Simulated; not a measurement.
## Magnetic state of CeSi2Pd2 from several starts

Wanted: the moments of CeSi2Pd2 and the energy of each order that was tried.

Calculated with an electronic-structure code; PBE with U = 6 eV on Ce f; plane-wave spin-polarised DFT, collinear, default PAW files, self-consistent single point.

**What experiment says.**

For CePd2Si2, ThCr2Si2-type tetragonal (earlier work), “Anisotropic magnetic properties and crystal electric field studies on CePd2Ge2 single crystal” (2013, arxiv:1307.5662) quotes earlier work: moment (ordered moment per Ce) 0.62 μB [literature value quoted in passing; method, sample form and temperature not stated …].

In doubt: a part-filled 4f shell, where there is one, can sit in one of many states, so energies may not be the lowest and differences between runs may mislead.

## 1. Starting point

It takes space group I4/mmm (No. 139, tetragonal). The conventional cell has a = 4.236 Å, b = 4.236 Å, c = 9.906 Å, α = 90.00°, β = 90.00°, γ = 90.00°. Nearest to Ce lie 10 Si at 3.22 to 3.77 Å and 8 Pd at 3.26 Å. Si has 1 Si at 2.36 Å and 4 Pd at 2.48 Å and 5 Ce at 3.22 to 3.77 Å nearest. Pd has 4 Si at 2.48 Å and 4 Pd at 3.00 Å and 4 Ce at 3.26 Å nearest. Farther neighbours are not listed.

## 2. Run 1 (ferro +)

A self-consistent run from these starting moments shows which magnetic state they lead to.

All moments start parallel, the simplest order.

File input.yaml:

```yaml
crystal:
  lattice:
    - [-2.1178150268, 2.1178150268, 4.9530901522]
    - [2.1178150268, -2.1178150268, 4.9530901522]
    - [2.1178150268, 2.1178150268, -4.9530901522]
  atoms:
    - { symbol: Ce, position: [0.0, 0.0, 0.0], spin: 1.0 }
    - { symbol: Si, position: [0.61909793, 0.61909793, 0.0] }
    - { symbol: Si, position: [0.38090207, 0.38090207, 0.0] }
    - { symbol: Pd, position: [0.25, 0.75, 0.5] }
    - { symbol: Pd, position: [0.75, 0.25, 0.5] }
magnetization:
  spin_polarized: true
kpoints:
  mp_grid: { grid: [12, 12, 12] }
hamiltonian:
  xc: pbe
  hubbard: { sites: [{ species: Ce, l: f, u_eff: 6.0 }] }
scf:
  occupations: { method: fermi_dirac, width: 0.15 }
checkpoint:
  write: ground.run
  compress: false
  write_wavefunctions: false
  write_every: 100000
```

On the command line:

```bash
$ dft run input.yaml --threads 4 --pin off --max-ram 8192MiB --backend cpu --events-out ev --progress --plain --runs-dir out
```

Numbers of over 12 decimals in the logs are rounded to 6 here.

Log:

```text
Ce: projections on atomic orbitals take those of the free atom [Kr 4d10] 4f1 5s2 5p6 5d1 6s2, of charge +0.00 (hamiltonian.pseudopotentials.projection_atoms); the dataset's partial waves leave at most 1.4e-5 of an orbital's norm unspanned inside its sphere
Si: projections on atomic orbitals take those of the free atom [Ne] 3s2 3p2, of charge +0.00 (hamiltonian.pseudopotentials.projection_atoms); the dataset's partial waves leave at most 6.1e-8 of an orbital's norm unspanned inside its sphere
Pd: projections on atomic orbitals take those of the free atom [Ar 3d10] 4s2 4p6 4d10, of charge +0.00 (hamiltonian.pseudopotentials.projection_atoms); the dataset's partial waves leave at most 1.0e-5 of an orbital's norm unspanned inside its sphere
band count auto-derived: 38 (N_el = 56.0; filled up to band 28; 35 by the electrons, moments and atoms)
Engine: dft, aarch64-unknown-linux-gnu
Pseudopotentials: kind: paw
Pseudopotential: Ce, paw, valence charge 12, recommended cutoff 420 eV (normal), Ce.paw
Pseudopotential: Si, paw, valence charge 4, recommended cutoff 420 eV (normal), Si.paw
Pseudopotential: Pd, paw, valence charge 18, recommended cutoff 420 eV (normal), Pd.paw
Functional definition: PBE
  parameter kappa = 0.804
  parameter beta = 0.066725
  exchange = pbe_x(kappa = kappa, mu = beta*pi^2/3)
  correlation = pbe_c(beta = beta)
Crystal: 5 atoms, lattice volume = 88.861 Å³
Basis set: ecut = 420 eV, 1713 PW (Γ)
Bands: 44, of which v1, the nominal top of the filled ones, is band 28 counted from 1 (27 counted from 0)
Symmetry: 16 space group operations
Space group: I4/mmm (ITA 139), of the structure as read, at distance tolerance 4.5e-5 Å
Magnetic group: BNS 139.531 (UNI 1191), of the structure as read, at distance tolerance 4.5e-5 Å
k-points: 163 of 1728
Non-local potential: Ce, projectors of the file, l = 0: 3, l = 1: 2, l = 2: 2, l = 3: 3
Non-local potential: Si, projectors of the file, l = 0: 2, l = 1: 2, l = 2: 2
Non-local potential: Pd, projectors of the file, l = 0: 2, l = 1: 2, l = 2: 2, l = 3: 1
PAW form: soft (Blöchl's): semilocal exchange-correlation on the pseudo side does not see the compensation charge
PAW one-centre angular grid: Ce, 590 points (default); XC on 64 Gauss nodes
PAW one-centre angular grid: Si, 110 points (default); XC on 64 Gauss nodes
PAW one-centre angular grid: Pd, 590 points (default); XC on 64 Gauss nodes
Initial density: superposition of atomic densities (chi_scale 0.1, normalization cell, long waves kept (reshape's long-wave potential 0.00 eV rms))
Initial wavefunctions: pseudopotential atomic-orbital guess
Functional: x = pbe(κ = 0.804, μ = 0.219515), c = pbe(β = 0.066725)
SCF iter   1: F=—  HF=-21817.447052 eV  |F-HF|=—  |Δ(HF+E_count)|=         —  Δρ=1.82e-1 (↑1.73e-1 ↓1.82e-1)  dr2=2.11e2  dr2_m=5.46e-1  M=1.177 μB ∫|m|=1.230 μB  β_m=0.30  ethr=3.10e-3  ⟨swp⟩=6.1  Hψ=59567  notcnv=0  defer=114
preconditioner: auto → Kerker (q_TF=auto, 2.526 Å⁻¹)  [metal: Δε(μ)=0.003 eV  Ē_g=9.177 eV  σ=0.150 eV  W_gap=0.01  n_scr=30 (ndim 8)  ℏωp=24.3 eV  f_vac=0.001  D(μ)=4.48/eV (n_scr^D=36)]
spin=Collinear: Kerker preconditioning applied to the charge; magnetization (m = ρ↑ − ρ↓) channel mixes plain (no charge-response kernel on spin).
SCF iter   2: F=—  HF=-21797.605306 eV  |F-HF|=—  |Δ(HF+E_count)|=    1.98e1  Δρ=5.07e-2 (↑2.78e-2 ↓5.07e-2)  dr2=3.30e0  dr2_m=2.68e-1  M=1.013 μB ∫|m|=1.029 μB  β_m=0.31  ethr=3.10e-3  ⟨swp⟩=3.0  Hψ=35620  notcnv=0
SCF iter   3: F=—  HF=-21797.189571 eV  |F-HF|=—  |Δ(HF+E_count)|=   4.16e-1  Δρ=3.57e-2 (↑1.98e-2 ↓3.57e-2)  dr2=1.74e0  dr2_m=1.36e-1  M=1.016 μB ∫|m|=1.034 μB  β_m=0.61  ethr=3.10e-3  ⟨swp⟩=2.3  Hψ=20953  notcnv=1
SCF iter   4: F=—  HF=-21796.794999 eV  |F-HF|=—  |Δ(HF+E_count)|=   3.95e-1  Δρ=2.82e-3 (↑2.82e-3 ↓2.49e-3)  dr2=5.46e-2  dr2_m=1.50e-4  M=1.018 μB ∫|m|=1.038 μB  β_m=0.78  ethr=3.10e-3  ⟨swp⟩=3.3  Hψ=29928  notcnv=0
SCF iter   5: F=—  HF=-21796.784606 eV  |F-HF|=—  |Δ(HF+E_count)|=   1.04e-2  Δρ=1.06e-3 (↑1.06e-3 ↓9.71e-4)  dr2=1.18e-2  dr2_m=1.59e-5  M=1.025 μB ∫|m|=1.043 μB  β_m=0.87  ethr=9.76e-5  ⟨swp⟩=2.2  Hψ=28796  notcnv=0
SCF iter   6: F=—  HF=-21796.783410 eV  |F-HF|=—  |Δ(HF+E_count)|=   1.20e-3  Δρ=5.67e-4 (↑5.67e-4 ↓5.21e-4)  dr2=2.29e-3  dr2_m=2.05e-6  M=1.029 μB ∫|m|=1.046 μB  β_m=0.94  ethr=2.10e-5  ⟨swp⟩=1.4  Hψ=15325  notcnv=0
SCF iter   7: F=—  HF=-21796.783459 eV  |F-HF|=—  |Δ(HF+E_count)|=   4.87e-5  Δρ=1.63e-4 (↑1.63e-4 ↓1.35e-4)  dr2=2.06e-4  dr2_m=3.70e-7  M=1.031 μB ∫|m|=1.049 μB  β_m=0.97  ethr=4.09e-6  ⟨swp⟩=1.3  Hψ=14676  notcnv=0
SCF iter   8: F=—  HF=-21796.783418 eV  |F-HF|=—  |Δ(HF+E_count)|=   4.06e-5  Δρ=3.31e-5 (↑3.31e-5 ↓3.26e-5)  dr2=6.43e-6  dr2_m=3.02e-9  M=1.032 μB ∫|m|=1.049 μB  β_m=0.98  ethr=3.68e-7  ⟨swp⟩=2.0  Hψ=16218  notcnv=0
Symmetry: 8 space group operations
k-points: 280 of 1728
Initial density: handed on by an earlier stage of this run
SCF iter   1: F=—  HF=-21796.801516 eV  |F-HF|=—  |Δ(HF+E_count)|=         —  Δρ=1.40e-2 (↑1.40e-2 ↓5.98e-4)  dr2=3.43e-2  dr2_m=4.29e-2  M=1.025 μB ∫|m|=1.066 μB  ethr=1.79e-6  ⟨swp⟩=7.8  Hψ=135248  notcnv=0  defer=407
iteration 1: the SCF starts in the orbital order of the open f shells that the search before it chose, by its bands or by converging an SCF in each of two, with that order's moments; the next order that was found lies 19 meV higher
preconditioner: auto → Kerker (q_TF=auto, 2.526 Å⁻¹)  [metal: Δε(μ)=0.005 eV  Ē_g=9.680 eV  σ=0.150 eV  W_gap=0.01  n_scr=30 (ndim 8)  ℏωp=24.3 eV  f_vac=0.001  D(μ)=2.48/eV (n_scr^D=14)]
spin=Collinear: Kerker preconditioning applied to the charge; magnetization (m = ρ↑ − ρ↓) channel mixes plain (no charge-response kernel on spin).
SCF iter   2: F=—  HF=-21796.806868 eV  |F-HF|=—  |Δ(HF+E_count)|=   5.35e-3  Δρ=8.27e-4 (↑4.54e-4 ↓8.27e-4)  dr2=7.87e-4  dr2_m=1.50e-4  M=1.025 μB ∫|m|=1.079 μB  β_m=0.30  ethr=1.79e-6  ⟨swp⟩=3.2  Hψ=60975  notcnv=0
SCF iter   3: F=—  HF=-21796.806846 eV  |F-HF|=—  |Δ(HF+E_count)|=   2.19e-5  Δρ=5.94e-4 (↑2.82e-4 ↓5.94e-4)  dr2=3.22e-4  dr2_m=8.27e-5  M=1.025 μB ∫|m|=1.079 μB  β_m=0.55  ethr=1.41e-6  ⟨swp⟩=1.4  Hψ=24907  notcnv=0
SCF iter   4: F=—  HF=-21796.806891 eV  |F-HF|=—  |Δ(HF+E_count)|=   4.52e-5  Δρ=1.78e-4 (↑7.88e-5 ↓1.78e-4)  dr2=3.70e-5  dr2_m=6.56e-6  M=1.024 μB ∫|m|=1.081 μB  β_m=0.58  ethr=5.74e-7  ⟨swp⟩=2.0  Hψ=36388  notcnv=0
SCF iter   5: F=—  HF=-21796.806896 eV  |F-HF|=—  |Δ(HF+E_count)|=   4.99e-6  Δρ=4.29e-5 (↑2.70e-5 ↓4.29e-5)  dr2=2.57e-6  dr2_m=3.65e-7  M=1.024 μB ∫|m|=1.081 μB  β_m=0.76  ethr=6.61e-8  ⟨swp⟩=2.0  Hψ=39117  notcnv=0
SCF iter   6: F=—  HF=-21796.806897 eV  |F-HF|=—  |Δ(HF+E_count)|=   7.95e-7  Δρ=9.07e-6 (↑6.73e-6 ↓9.07e-6)  dr2=1.67e-7  dr2_m=5.76e-9  M=1.024 μB ∫|m|=1.082 μB  β_m=0.88  ethr=4.59e-9  ⟨swp⟩=2.0  Hψ=36903  notcnv=0
SCF iter   7: F=-21796.806897 eV  HF=-21796.806897 eV  |F-HF|=7.17e-10  |Δ(HF+E_count)|=   4.05e-8  Δρ=1.95e-6 (↑1.95e-6 ↓1.60e-6)  dr2=1.16e-8  dr2_m=3.04e-10  M=1.024 μB ∫|m|=1.082 μB  ethr=1.79e-10  ⟨swp⟩=4.2  Hψ=70846  notcnv=0
SCF 1 converged in 7 iterations: F = -21796.806897 eV  dr2 = 1.16e-8
  greatest PAW one-centre occupation: 0.999 electrons in one spin orbital (limit 2), on the Pd atom at site 4 (counted from 0), in its partial waves of l = 0
SCF converged after 15 iterations (8 of them in the search for the orbital order of the open f shells)
Magnetization: 1.0240 μB (28.5120 up, 27.4880 down)
Absolute magnetization: 1.0651 μB (∫|ρ↑−ρ↓|, with the PAW one-centre terms)
Spin contamination: 0.1635 ħ² per cell (⟨S²⟩ above its minimum at these occupations)
Per-site moments (μB) at R_I (Å): [(0.988138, 1.327854), (-0.0028835, 0.973340), (-0.0028835, 0.973340), (-0.000729368, 1.024353), (-0.000729368, 1.024353)]
Free energy (F): -21796.806897 eV
Harris-Foulkes:  -21796.806897 eV  (|F-HF|=7.17e-10)
Internal energy: -21796.621489 eV  (E = F + TS)
E sigma→0 (E₀):  -21796.714193 eV
Entropy (-TS):   -0.185407 eV (-37.081 meV/atom)
Fermi energy:    14.858160 eV
--- Per-component energies (eV) ---
  E_band       = -409.140283
  E_kinetic    = 1483.304477
  E_local      = -5827.156108  (includes V_loc(G=0)·N_el)
  E_nonlocal   = 442.039774
  E_hartree    = 2446.371028
  E_xc         = -674.829262
  E_vxc        = -769.794978  (∫ρ·V_xc dr)
  E_hubbard    = 0.224226  (on-site DFT+U / exact-exchange correction)
  E_vhub       = -2.715803  (the Hubbard potential's part of the band-sum identity)
  E_paw        = -14004.326728  (= ΣΔE_a)
  E_vpaw       = -627.555992  (= ΣTr[D̂ρ^β])
  E_aug_tail   = 0.000430  (compensation charges beyond the density's cutoff)
  E_ewald      = -5662.249327
  E_smearing   = -0.185407  (= −TS)
  E_closure    = 0.000000  (closes the sum)
  Σ components = -21796.806897   (vs F -21796.806897, Δ=0.00e0)
--- Band table (eV; the first three rows and the last of 560) ---
  k-point 0 ↑: bands = [... 24 lower, 12.5516, 13.4570, 13.5432, 13.5599, 14.2245, 16.1757, 16.6021, 17.5178, ... 12 higher]
  k-point 1 ↑: bands = [... 24 lower, 12.6038, 12.7654, 13.7539, 13.9899, 14.1576, 15.5845, 16.6757, 17.9492, ... 12 higher]
  k-point 2 ↑: bands = [... 24 lower, 12.6000, 12.6508, 14.0429, 14.1579, 14.2056, 14.8122, 17.3167, 18.1870, ... 12 higher]
  k-point 279 ↓: bands = [... 24 lower, 14.0981, 14.0983, 15.2455, 15.4995, 17.4052, 18.1983, 18.3284, 18.3701, ... 12 higher]
Occupation matrices written to <dir>
```

Elapsed: 76 s, on 4 threads of Arm Neoverse V2, shared host; peak memory 1.8 GiB.

Reading the cycles: dr2 is the Hartree energy of the density residual (eV), the measure of convergence; HF is the Harris–Foulkes estimate of the energy, which meets the free energy F at convergence.

Site moment by atom:

| atom | site moment (μB) |
| --- | --- |
| Ce1 | 0.988 |
| Si2 | -0.003 |
| Si3 | -0.003 |
| Pd4 | -0.001 |
| Pd5 | -0.001 |

The run ends ferromagnetic, with moments up to 0.988 μB.

## 3. Start 2: antiferro q=(0,1/2,0) +−

Wavevectors q are in fractions of the reciprocal vectors of the first cell as typed.

Opposed moments come next; the k mesh has the same density, so that energies compare.

The shells start from the occupation matrices of the lowest run so far, in the hope that the orders share one orbital state.

The cell is doubled to 10 atoms to hold this order.

File input.yaml:

```yaml
crystal:
  lattice:
    - [-2.1178150268, 2.1178150268, 4.9530901522]
    - [4.2356300536, -4.2356300536, 9.9061803044]
    - [2.1178150268, 2.1178150268, -4.9530901522]
  atoms:
    - { symbol: Ce, position: [0.0, 0.0, 0.0], spin: 1.0 }
    - { symbol: Ce, position: [0.0, 0.5, 0.0], spin: -1.0 }
    - { symbol: Si, position: [0.61909793, 0.309548965, 0.0] }
    - { symbol: Si, position: [0.61909793, 0.809548965, 0.0] }
    - { symbol: Si, position: [0.38090207, 0.190451035, 0.0] }
    - { symbol: Si, position: [0.38090207, 0.690451035, 0.0] }
    - { symbol: Pd, position: [0.25, 0.375, 0.5] }
    - { symbol: Pd, position: [0.25, 0.875, 0.5] }
    - { symbol: Pd, position: [0.75, 0.125, 0.5] }
    - { symbol: Pd, position: [0.75, 0.625, 0.5] }
magnetization:
  spin_polarized: true
kpoints:
  mp_grid: { grid: [12, 6, 12] }
hamiltonian:
  xc: pbe
  hubbard:
    occupation_matrices:
      a0_more:
        matrix:
          - [0.0049, 0.0, 0.0, -0.0002, 0.0, 0.0, 0.0]
          - [0.0, 0.0061, 0.0, 0.0, 0.0, 0.0011, 0.0]
          - [0.0, 0.0, 0.6216, 0.0, 0.0, 0.0, -0.4768]
          - [-0.0002, 0.0, 0.0, 0.0072, 0.0, 0.0, 0.0]
          - [0.0, 0.0, 0.0, 0.0, 0.0047, 0.0, 0.0]
          - [0.0, 0.0011, 0.0, 0.0, 0.0, 0.0044, 0.0]
          - [0.0, 0.0, -0.4768, 0.0, 0.0, 0.0, 0.3724]
      a0_less:
        matrix:
          - [0.0046, 0.0, 0.0, 0.0001, 0.0, 0.0, 0.0]
          - [0.0, 0.0054, 0.0, 0.0, 0.0, 0.0009, 0.0]
          - [0.0, 0.0, 0.0049, 0.0, 0.0, 0.0, -0.0003]
          - [0.0001, 0.0, 0.0, 0.0062, 0.0, 0.0, 0.0]
          - [0.0, 0.0, 0.0, 0.0, 0.0045, 0.0, 0.0]
          - [0.0, 0.0009, 0.0, 0.0, 0.0, 0.0041, 0.0]
          - [0.0, 0.0, -0.0003, 0.0, 0.0, 0.0, 0.0039]
    sites:
      - { site: 0, l: f, u_eff: 6.0, starting_ns: [{ spin: up, occupation_matrix: a0_more }, { spin: down, occupation_matrix: a0_less }] }
      - { site: 1, l: f, u_eff: 6.0, starting_ns: [{ spin: up, occupation_matrix: a0_less }, { spin: down, occupation_matrix: a0_more }] }
scf:
  occupations: { method: fermi_dirac, width: 0.15 }
  lower_state_search: "off"
checkpoint:
  write: ground.run
  compress: false
  write_wavefunctions: false
  write_every: 100000
output:
  write_density: true
  write_potential: true
  elf: true
  volumetric_format: npy
```

Log:

```text
[...]
band count auto-derived: 75, from the close of a first SCF at 69 (N_el = 112.0; filled up to band 56; 69 by the electrons, moments and atoms)
[...]
Crystal: 10 atoms, lattice volume = 177.722 Å³
Basis set: ecut = 420 eV, 3461 PW (Γ)
Bands: 69, of which v1, the nominal top of the filled ones, is band 56 counted from 1 (55 counted from 0)
Symmetry: 4 space group operations
[...]
k-points: 242 of 864
[...]
Starting moments: Σ|m| = 2 μB on 2 of 10 sites
Starting magnetic order: antiferromagnet; a translation exchanges its spin sublattices: spin-degenerate at every k-point
[...]
SCF iter   1: F=—  HF=-43622.904030 eV  |F-HF|=—  |Δ(HF+E_count)|=         —  Δρ=1.43e-1 (↑1.43e-1 ↓1.43e-1)  dr2=2.32e2  dr2_m=1.11e0  M=0.000 μB ∫|m|=2.180 μB  β_m=1.00  ethr=3.10e-3  ⟨swp⟩=8.7  Hψ=77541  notcnv=0
[...]
SCF iter   6: F=—  HF=-43593.596923 eV  |F-HF|=—  |Δ(HF+E_count)|=   1.55e-2  Δρ=1.44e-3 (↑1.44e-3 ↓1.44e-3)  dr2=2.85e-2  dr2_m=4.98e-5  M=0.000 μB ∫|m|=2.184 μB  β_m=0.30  ethr=5.06e-5  ⟨swp⟩=6.3  Hψ=37174  notcnv=0  defer=48
[...]
spin-set hold released at iteration 6 (site moments contracting): the magnetisation degrees of freedom join the quasi-Newton model from the next iteration; the mixer history was flushed
SCF iter   7: F=—  HF=-43593.604272 eV  |F-HF|=—  |Δ(HF+E_count)|=   7.35e-3  Δρ=6.63e-4 (↑6.63e-4 ↓6.63e-4)  dr2=8.09e-3  dr2_m=1.10e-5  M=0.000 μB ∫|m|=2.185 μB  β_m=0.56  ethr=2.54e-5  ⟨swp⟩=2.2  Hψ=30158  notcnv=0  defer=8
[...]
SCF iter  14: F=-43593.614160 eV  HF=-43593.614160 eV  |F-HF|=6.93e-9  |Δ(HF+E_count)|=   8.82e-7  Δρ=1.80e-6 (↑1.80e-6 ↓1.80e-6)  dr2=2.35e-8  dr2_m=2.05e-10  M=0.000 μB ∫|m|=2.183 μB  ethr=8.93e-11  ⟨swp⟩=7.0  Hψ=64276  notcnv=0
SCF 1, on 69 bands, converged in 14 iterations: F = -43593.614160 eV; the run's SCF on all bands comes behind
[...]
The result of the SCF on 69 bands, without forces or a stress, told ahead of the SCF on all bands, whose result is the run's:
SCF converged after 14 iterations
Magnetization: 0.0000 μB (56.0000 up, 56.0000 down)
Absolute magnetization: 2.1502 μB (∫|ρ↑−ρ↓|, with the PAW one-centre terms)
[...]
Per-site moments (μB) at R_I (Å): [(0.991423, 1.327854), (-0.991423, 1.327854), (-4.5637849715413615e-5, 0.973340), (4.563784971539091e-5, 0.973340), (4.563784971535082e-5, 0.973340), (-4.5637849715313475e-5, 0.973340), (0.00324284, 1.024353), (-0.00324284, 1.024353), (-0.00324284, 1.024353), (0.00324284, 1.024353)]
Free energy (F): -43593.614160 eV
[...]
Internal energy: -43593.243663 eV  (E = F + TS)
E sigma→0 (E₀):  -43593.428911 eV
Entropy (-TS):   -0.370497 eV (-37.050 meV/atom)
Fermi energy:    14.858140 eV
[...]
--- Specified on-site occupations, and those of the state reported ---
  electrons in the specified blocks: 2.1098 specified, 2.1092 found
  site 0 (l=f) ↑: largest change of an orbital's occupation 0.0005; electrons 1.0213 specified, 1.0211 found; spectral distance 0.0001
  site 1 (l=f) ↓: largest change of an orbital's occupation 0.0005; electrons 1.0213 specified, 1.0211 found; spectral distance 0.0001
[...]
--- Band table (eV; the first three rows and the last of 484) ---
  k-point 0 ↑: bands = [... 52 lower, 13.5608, 13.5781, 14.2363, 14.2472, 16.1947, 16.4286, 16.4625, 16.4657, ... 9 higher]
  k-point 1 ↑: bands = [... 52 lower, 13.7707, 13.9995, 14.1747, 14.3012, 15.5779, 15.8561, 16.3813, 16.6061, ... 9 higher]
  k-point 2 ↑: bands = [... 52 lower, 14.0551, 14.1721, 14.2134, 14.3469, 14.8304, 15.1749, 15.7689, 17.2917, ... 9 higher]
  k-point 241 ↓: bands = [... 52 lower, 14.4271, 14.7972, 14.7986, 15.8807, 15.8807, 16.6916, 16.8194, 17.2018, ... 9 higher]
Bands: 75, of which v1, the nominal top of the filled ones, is band 56 counted from 1 (55 counted from 0)
[...]
Starting moments: Σ|m| = 2 μB on 2 of 10 sites; this step starts from the density that it was given
iter 1 solved again at ethr=1.32e-7 eV; its pass at ethr=3.10e-3 eV (dr2=1.48e-4 eV) is discarded
SCF iter   1: F=—  HF=-43593.614160 eV  |F-HF|=—  |Δ(HF+E_count)|=         —  Δρ=1.78e-6 (↑1.78e-6 ↓1.78e-6)  dr2=2.31e-8  dr2_m=1.91e-10  M=0.000 μB ∫|m|=2.183 μB  β_m=0.30  ethr=1.32e-7  ⟨swp⟩=4.5  Hψ=126830  notcnv=0
eigensolver tolerance schedule: the retry pair's looser diagonalisation over-reported the residual by 6420.81 of it (diagonalisation noise at 0.38 of the residual, at the tolerance the schedule requests for it); recorded, not acted on — ethr = c·dr2/N_el stays at c = 1.0e-1
[...]
SCF iter   2: F=-43593.614160 eV  HF=-43593.614160 eV  |F-HF|=1.82e-9  |Δ(HF+E_count)|=   3.95e-7  Δρ=1.24e-6 (↑1.24e-6 ↓1.24e-6)  dr2=9.44e-9  dr2_m=1.31e-10  M=0.000 μB ∫|m|=2.183 μB  ethr=2.06e-11  ⟨swp⟩=10.5  Hψ=86118  notcnv=0
SCF 2 converged in 2 iterations: F = -43593.614160 eV  dr2 = 9.44e-9
SCF converged after 16 iterations (14 of them on 69 bands)
Magnetization: 0.0000 μB (56.0000 up, 56.0000 down)
Absolute magnetization: 2.1502 μB (∫|ρ↑−ρ↓|, with the PAW one-centre terms)
[...]
Per-site moments (μB) at R_I (Å): [(0.991423, 1.327854), (-0.991423, 1.327854), (-4.5637414611599865e-5, 0.973340), (4.5637414611650415e-5, 0.973340), (4.5637414611560786e-5, 0.973340), (-4.56374146115182e-5, 0.973340), (0.0032427, 1.024353), (-0.0032427, 1.024353), (-0.0032427, 1.024353), (0.0032427, 1.024353)]
Free energy (F): -43593.614160 eV
[...]
Internal energy: -43593.243664 eV  (E = F + TS)
E sigma→0 (E₀):  -43593.428912 eV
Entropy (-TS):   -0.370496 eV (-37.050 meV/atom)
Fermi energy:    14.858133 eV
[...]
--- Specified on-site occupations, and those of the state reported ---
  electrons in the specified blocks: 2.1098 specified, 2.1092 found
[...]
--- Band table (eV; the first three rows and the last of 484) ---
  k-point 0 ↑: bands = [... 52 lower, 13.5608, 13.5781, 14.2363, 14.2472, 16.1947, 16.4286, 16.4625, 16.4657, ... 15 higher]
  k-point 1 ↑: bands = [... 52 lower, 13.7707, 13.9995, 14.1747, 14.3012, 15.5779, 15.8561, 16.3813, 16.6061, ... 15 higher]
  k-point 2 ↑: bands = [... 52 lower, 14.0551, 14.1721, 14.2134, 14.3468, 14.8304, 15.1749, 15.7689, 17.2917, ... 15 higher]
  k-point 241 ↓: bands = [... 52 lower, 14.4271, 14.7972, 14.7986, 15.8807, 15.8807, 16.6916, 16.8194, 17.2018, ... 15 higher]
Occupation matrices written to <dir>
```

Wall time 2.2 min (4 threads); peak memory 4.4 GiB.

Site moment by atom:

```
atom  site moment (μB)
 Ce1             0.991
 Ce2            -0.991
 Si3             0.000
 Si4             0.000
 Si5             0.000
 Si6             0.000
 Pd7             0.003
 Pd8            -0.003
 Pd9            -0.003
Pd10             0.003
```

The run ends antiferromagnetic, with moments up to 0.991 μB.

[end of part 1 of 2]

[Logs and program files are shortened in this print: banners, set-up blocks, solver, clock and traceback lines can be left out without a mark of their own.]

[Logs are printed without paths, hosts, clocks, repeated set-up lines and the standing remarks that a program may print on its own settings, such as how far it seeks lower states.]

[Hosts, paths, dates, database ids (printed as entryN), source tags and the programs' standing remarks are cut or masked in the printed files.]

[Where a cell is said to come from a database of computed structures, the database is the Materials Project.]
